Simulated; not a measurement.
## Magnetic state of Fe3Ge from several starts

Does Fe3Ge prefer parallel or opposed moments?

Method: PBEsol; plane-wave spin-polarised DFT, collinear, default PAW files, self-consistent single point.

Most raw output is cut from this account.

## (1) The structure

The structure is hexagonal, space group P6_3/mmc (No. 194). The conventional cell has a = 5.169 Å, b = 5.169 Å, c = 4.222 Å, α = 90.00°, β = 90.00°, γ = 120.00°. Nearest to Fe lie 8 Fe at 2.50 to 2.67 Å and 4 Ge at 2.58 to 2.61 Å. Nearest to Ge lie 12 Fe at 2.58 to 2.61 Å. Farther neighbours are not listed.

## (2) Run 1 (ferro ++++++)

The first start has every moment pointing the same way.

The input, input.yaml:

```yaml
crystal:
  lattice:
    - [5.169, 0.0, 0.0]
    - [-2.5845, 4.4764853122, 0.0]
    - [0.0, 0.0, 4.222]
  atoms:
    - { symbol: Fe, position: [0.839, 0.678, 0.25], spin: 2.8 }
    - { symbol: Fe, position: [0.161, 0.839, 0.75], spin: 2.8 }
    - { symbol: Fe, position: [0.322, 0.161, 0.25], spin: 2.8 }
    - { symbol: Fe, position: [0.161, 0.322, 0.75], spin: 2.8 }
    - { symbol: Fe, position: [0.839, 0.161, 0.25], spin: 2.8 }
    - { symbol: Fe, position: [0.678, 0.839, 0.75], spin: 2.8 }
    - { symbol: Ge, position: [0.3333333333, 0.6666666667, 0.25] }
    - { symbol: Ge, position: [0.6666666667, 0.3333333333, 0.75] }
magnetization:
  spin_polarized: true
kpoints:
  mp_grid: { grid: [8, 8, 8] }
hamiltonian:
  xc: pbesol
scf:
  occupations: { method: fermi_dirac, width: 0.1 }
  lower_state_search: "off"
checkpoint:
  write: ground.run
  compress: false
  write_wavefunctions: false
  write_every: 100000
```

On the command line:

```bash
dft run input.yaml --threads 4 --pin off --max-ram 8192MiB --backend cpu --events-out ev --progress --plain --runs-dir out
```

The job ended after 24 s (4 threads of Arm Neoverse V1, shared host; peak memory 0.85 GiB).

Site moment by atom:

```csv
atom,site moment (μB)
Fe1,2.18
Fe2,2.18
Fe3,2.18
Fe4,2.18
Fe5,2.18
Fe6,2.18
Ge7,-0.11
Ge8,-0.11
```

The run ends ferromagnetic, with moments up to 2.18 μB.

## (3) Order 2, typed as antiferro ++−+−−

Opposed moments come next; the k mesh has the same density, so that energies compare.

input.yaml, the sections that differ from step 2:

```yaml
crystal:
  lattice:
    - [5.169, 0.0, 0.0]
    - [-2.5845, 4.4764853122, 0.0]
    - [0.0, 0.0, 4.222]
  atoms:
    - { symbol: Fe, position: [0.839, 0.678, 0.25], spin: 2.8 }
    - { symbol: Fe, position: [0.161, 0.839, 0.75], spin: 2.8 }
    - { symbol: Fe, position: [0.322, 0.161, 0.25], spin: -2.8 }
    - { symbol: Fe, position: [0.161, 0.322, 0.75], spin: 2.8 }
    - { symbol: Fe, position: [0.839, 0.161, 0.25], spin: -2.8 }
    - { symbol: Fe, position: [0.678, 0.839, 0.75], spin: -2.8 }
    - { symbol: Ge, position: [0.3333333333, 0.6666666667, 0.25] }
    - { symbol: Ge, position: [0.6666666667, 0.3333333333, 0.75] }
output:
  write_density: true
  write_potential: true
  elf: true
  volumetric_format: npy
# magnetization, kpoints, hamiltonian, scf, checkpoint: as in step 2
```

Wall time 3.9 min (4 threads); peak memory 2 GiB; 16 min of CPU time.

Site moment by atom:

```csv
atom,site moment (μB)
Fe1,1.82
Fe2,1.81
Fe3,-1.80
Fe4,1.80
Fe5,-1.81
Fe6,-1.82
Ge7,0.00
Ge8,0.00
```

The run ends antiferromagnetic, with moments up to 1.82 μB, 127 meV an atom above the first run in free energy.

Spin density in the ab plane at fractional z = 0.250, with atoms of Fe and Ge within 0.2 Å of it.

Ten even steps from '0' (-3.2 e/Å³) to '9' (2.9 e/Å³), each cell a mean:
```
55555555555555
55555555555555
55555555555566
55555555555796
55555555556996
55555555556765
55555555555555
55555555555555
55555555555555
45554445555444
55542245554313
55530145554004
55432355543235
55544555544455
```
Columns run along a (5.2 Å), rows up along b (5.2 Å). Atoms in or near the plane, at fractional coordinates: Fe at (0.84, 0.68), Fe at (0.32, 0.16), Fe at (0.84, 0.16), Ge at (0.33, 0.67).

Valence density in the ab plane at fractional z = 0.250, with atoms of Fe and Ge within 0.2 Å of it. It is the smooth field of the valence electrons, not physical close to the nuclei.

Ten steps, logarithmic in the rise over the least value, from '_' (0 e/Å³) to '@' (30 e/Å³), each cell a mean:
```
____....____________....____
..________....__________..::
::____..::==--..____..==**++
::____--##%%++..__..==%%@@##
..__..**@@@@++..__::**@@@@**
____::**%%**::____--**##**::
____..----..______..----..__
______..____________________
__________....__________....
::____..--++==..______--++==
::__..==##%%**..____--##%%##
..__--##@@@@++..__::**@@@@**
____==##%%**::____--**%%##--
____--====::______::====::__
```
Columns run along a (5.2 Å), rows up along b (5.2 Å). Atoms in or near the plane, at fractional coordinates: Fe at (0.84, 0.68), Fe at (0.32, 0.16), Fe at (0.84, 0.16), Ge at (0.33, 0.67).

ELF in the ab plane at fractional z = 0.250, with atoms of Fe and Ge within 0.2 Å of it. It is the smooth field of the valence electrons, not physical close to the nuclei.

Ten even steps from '_' (0.02) to '@' (0.82), each cell a mean:
```
----::::::--====--....::----
::----==========++----::::::
::::==++--::::==++==::--++==
::--++--..__..==++::--##@@**
::====..____::==--::**@@@@++
--==--..__..====::::++##++::
======----==++==::::----::::
--==++++====------::::::----
..--++==--::::::------::::::
::::--::--====::::--::::====
::::::--##%%++::--::--**%%**
::----**@@@@==::--::++@@@@++
--::--##%%++::--::::**%%**--
==::::==--::::==::::--==::::
```
Columns run along a (5.2 Å), rows up along b (5.2 Å). Atoms in or near the plane, at fractional coordinates: Fe at (0.84, 0.68), Fe at (0.32, 0.16), Fe at (0.84, 0.16), Ge at (0.33, 0.67).

## (4) Order 3, typed as antiferro q=(1/2,1/2,0) +−+−+−+−+−+−

Wavevectors q are in fractions of the reciprocal vectors of the first cell as typed.

The cell is doubled to 16 atoms to hold this order.

The input, input.yaml:

```yaml
crystal:
  lattice:
    - [10.338, 0.0, 0.0]
    - [2.5845, 4.4764853122, 0.0]
    - [0.0, 0.0, 4.222]
  atoms:
    - { symbol: Fe, position: [0.0805, 0.678, 0.25], spin: 2.8 }
    - { symbol: Fe, position: [0.5805, 0.678, 0.25], spin: -2.8 }
    - { symbol: Fe, position: [0.661, 0.839, 0.75], spin: 2.8 }
    - { symbol: Fe, position: [0.161, 0.839, 0.75], spin: -2.8 }
    - { symbol: Fe, position: [0.0805, 0.161, 0.25], spin: 2.8 }
    - { symbol: Fe, position: [0.5805, 0.161, 0.25], spin: -2.8 }
    - { symbol: Fe, position: [0.9195, 0.322, 0.75], spin: 2.8 }
    - { symbol: Fe, position: [0.4195, 0.322, 0.75], spin: -2.8 }
    - { symbol: Fe, position: [0.339, 0.161, 0.25], spin: 2.8 }
    - { symbol: Fe, position: [0.839, 0.161, 0.25], spin: -2.8 }
    - { symbol: Fe, position: [0.9195, 0.839, 0.75], spin: 2.8 }
    - { symbol: Fe, position: [0.4195, 0.839, 0.75], spin: -2.8 }
    - { symbol: Ge, position: [0.8333333333, 0.6666666667, 0.25] }
    - { symbol: Ge, position: [0.3333333333, 0.6666666667, 0.25] }
    - { symbol: Ge, position: [0.1666666667, 0.3333333333, 0.75] }
    - { symbol: Ge, position: [0.6666666667, 0.3333333333, 0.75] }
magnetization:
  spin_polarized: true
kpoints:
  mp_grid: { grid: [4, 8, 8] }
hamiltonian:
  xc: pbesol
scf:
  occupations: { method: fermi_dirac, width: 0.1 }
  lower_state_search: "off"
checkpoint:
  write: ground.run
  compress: false
  write_wavefunctions: false
  write_every: 100000
```

Wall time 89 s (4 threads); peak memory 2.7 GiB.

Site moment by atom:

```csv
atom,site moment (μB)
Fe1,1.83
Fe2,-1.83
Fe3,2.15
Fe4,-2.15
Fe5,1.83
Fe6,-1.83
Fe7,1.83
Fe8,-1.83
Fe9,2.15
Fe10,-2.15
Fe11,1.83
Fe12,-1.83
Ge13,-0.02
Ge14,0.02
Ge15,-0.02
Ge16,0.02
```

The run ends antiferromagnetic, with moments up to 2.15 μB, 79.7 meV an atom above the first run in free energy.

## (5) Run 4 (antiferro q=(1/2,1/2,1/2) +−+−+−−+−+−+)

The density is converged from the given moments; the state reached depends on that start.

This order needs a doubled cell of 16 atoms.

This run holds the same structure in another cell (c 4.222 → 6.674 Å, α 90.0 → 67.2°, β 90.0 → 39.2°).

The input, input.yaml:

```yaml
crystal:
  lattice:
    - [10.338, 0.0, 0.0]
    - [2.5845, 4.4764853122, 0.0]
    - [5.169, 0.0, 4.222]
  atoms:
    - { symbol: Fe, position: [0.9555, 0.678, 0.25], spin: 2.8 }
    - { symbol: Fe, position: [0.4555, 0.678, 0.25], spin: -2.8 }
    - { symbol: Fe, position: [0.286, 0.839, 0.75], spin: 2.8 }
    - { symbol: Fe, position: [0.786, 0.839, 0.75], spin: -2.8 }
    - { symbol: Fe, position: [0.9555, 0.161, 0.25], spin: 2.8 }
    - { symbol: Fe, position: [0.4555, 0.161, 0.25], spin: -2.8 }
    - { symbol: Fe, position: [0.5445, 0.322, 0.75], spin: -2.8 }
    - { symbol: Fe, position: [0.0445, 0.322, 0.75], spin: 2.8 }
    - { symbol: Fe, position: [0.214, 0.161, 0.25], spin: -2.8 }
    - { symbol: Fe, position: [0.714, 0.161, 0.25], spin: 2.8 }
    - { symbol: Fe, position: [0.5445, 0.839, 0.75], spin: -2.8 }
    - { symbol: Fe, position: [0.0445, 0.839, 0.75], spin: 2.8 }
    - { symbol: Ge, position: [0.7083333333, 0.6666666667, 0.25] }
    - { symbol: Ge, position: [0.2083333333, 0.6666666667, 0.25] }
    - { symbol: Ge, position: [0.7916666667, 0.3333333333, 0.75] }
    - { symbol: Ge, position: [0.2916666667, 0.3333333333, 0.75] }
magnetization:
  spin_polarized: true
kpoints:
  mp_grid: { grid: [4, 8, 8] }
hamiltonian:
  xc: pbesol
scf:
  occupations: { method: fermi_dirac, width: 0.1 }
  lower_state_search: "off"
checkpoint:
  write: ground.run
  compress: false
  write_wavefunctions: false
  write_every: 100000
```

It took 1.9 min on 4 threads; peak memory 3.1 GiB.

The run ends antiferromagnetic, with moments up to 2.03 μB, 77.0 meV an atom above the first run in free energy.

## (6) Start 5: antiferro q=(0,1/2,0) +−+−+−−++−−+

The cell is doubled to 16 atoms to hold this order.

This run holds the same structure in another cell (a 10.338 → 5.169 Å, b 5.169 → 10.338 Å, c 6.674 → 4.222 Å, α 67.2 → 90.0°, β 39.2 → 90.0°, γ 60.0 → 120.0°).

The input, input.yaml:

```yaml
crystal:
  lattice:
    - [5.169, 0.0, 0.0]
    - [-5.169, 8.9529706244, 0.0]
    - [0.0, 0.0, 4.222]
  atoms:
    - { symbol: Fe, position: [0.839, 0.339, 0.25], spin: 2.8 }
    - { symbol: Fe, position: [0.839, 0.839, 0.25], spin: -2.8 }
    - { symbol: Fe, position: [0.161, 0.4195, 0.75], spin: 2.8 }
    - { symbol: Fe, position: [0.161, 0.9195, 0.75], spin: -2.8 }
    - { symbol: Fe, position: [0.322, 0.0805, 0.25], spin: 2.8 }
    - { symbol: Fe, position: [0.322, 0.5805, 0.25], spin: -2.8 }
    - { symbol: Fe, position: [0.161, 0.161, 0.75], spin: -2.8 }
    - { symbol: Fe, position: [0.161, 0.661, 0.75], spin: 2.8 }
    - { symbol: Fe, position: [0.839, 0.0805, 0.25], spin: 2.8 }
    - { symbol: Fe, position: [0.839, 0.5805, 0.25], spin: -2.8 }
    - { symbol: Fe, position: [0.678, 0.4195, 0.75], spin: -2.8 }
    - { symbol: Fe, position: [0.678, 0.9195, 0.75], spin: 2.8 }
    - { symbol: Ge, position: [0.3333333333, 0.3333333334, 0.25] }
    - { symbol: Ge, position: [0.3333333333, 0.8333333333, 0.25] }
    - { symbol: Ge, position: [0.6666666667, 0.1666666666, 0.75] }
    - { symbol: Ge, position: [0.6666666667, 0.6666666666, 0.75] }
magnetization:
  spin_polarized: true
kpoints:
  mp_grid: { grid: [8, 4, 8] }
hamiltonian:
  xc: pbesol
scf:
  occupations: { method: fermi_dirac, width: 0.1 }
  lower_state_search: "off"
checkpoint:
  write: ground.run
  compress: false
  write_wavefunctions: false
  write_every: 100000
```

Wall time 6.3 min (4 threads); peak memory 4 GiB.

Residual by cycle:

cycle, log10 residual and a bar from the least value:
```
        1        0.8 #############################
        3        1.0 ##############################
        5       -1.2 #############
        7       -1.6 ##########
        9       -2.4 ####
       11       -2.6 ##
       14       -0.1 ######################
       16       -2.7 #
       18       -1.1 #############
       20       -1.6 ##########
       22       -1.4 ############
       24       -2.9
```

The run was cut off at its time limit.

After 24 cycles the residual stands at 0.0014.

The program's message: “Error: SIGTERM received: cancelled by the caller after 24 completed SCF iterations”

## (7) Energies of the orders

Lowest of the starts tried; no proof of the ground state. Ranking, by row:

```csv
typed order,final state,order kept,energy over the lowest (meV an atom),energy (meV a magnetic atom),largest moment (μB),net moment (μB a cell),atoms
ferro ++++++,ferromagnetic,yes,0,0,2.18,12.83,8
"antiferro q=(1/2,1/2,1/2) +-+-+--+-+-+",antiferromagnetic,yes,77.04,102.7,2.031,0,16
"antiferro q=(1/2,1/2,0) +-+-+-+-+-+-",antiferromagnetic,yes,79.69,106.3,2.147,0,16
antiferro ++-+--,antiferromagnetic,yes,127,169.4,1.817,0,8
```

## (8) What came out

| Item | Value |
| --- | --- |
| lowest state found | ferromagnetic (typed ferro ++++++) |
| largest site moment in that state | 2.18 μB |
| net moment a cell in that state | 12.8 μB |
| next state | antiferromagnetic, 103 meV a magnetic atom higher |

**Reading.** Of the runs that finished, the ferromagnetic state from the start «ferro ++++++» lies lowest, with moments up to 2.18 μB, 103 meV a magnetic atom below the next, an antiferromagnetic state. Not in the ranking, since the run did not finish: «antiferro q=(0,1/2,0) +−+−+−−++−−+».

**Limits.** Only free energies at a smearing of 0.1 eV are compared; with states at the Fermi level the differences shift at zero width. Only 4 distinct end states were reached, which is no proof of the ground state: further patterns and wavevectors are not in the ranking. The cell is a database entry; whether it is the phase that this substance takes at low temperature was not checked, so the results belong to this structure alone. The program's own search for lower states was off in the run that this rests on.

[Logs and program files are shortened in this print: banners, set-up blocks, solver, clock and traceback lines can be left out without a mark of their own.]

[Logs are printed without paths, hosts, clocks, repeated set-up lines and the standing remarks that a program may print on its own settings, such as how far it seeks lower states.]

[Hosts, paths, dates, database ids (printed as entryN), source tags and the programs' standing remarks are cut or masked in the printed files.]

[Where a cell is said to come from a database of computed structures, the database is the Materials Project.]
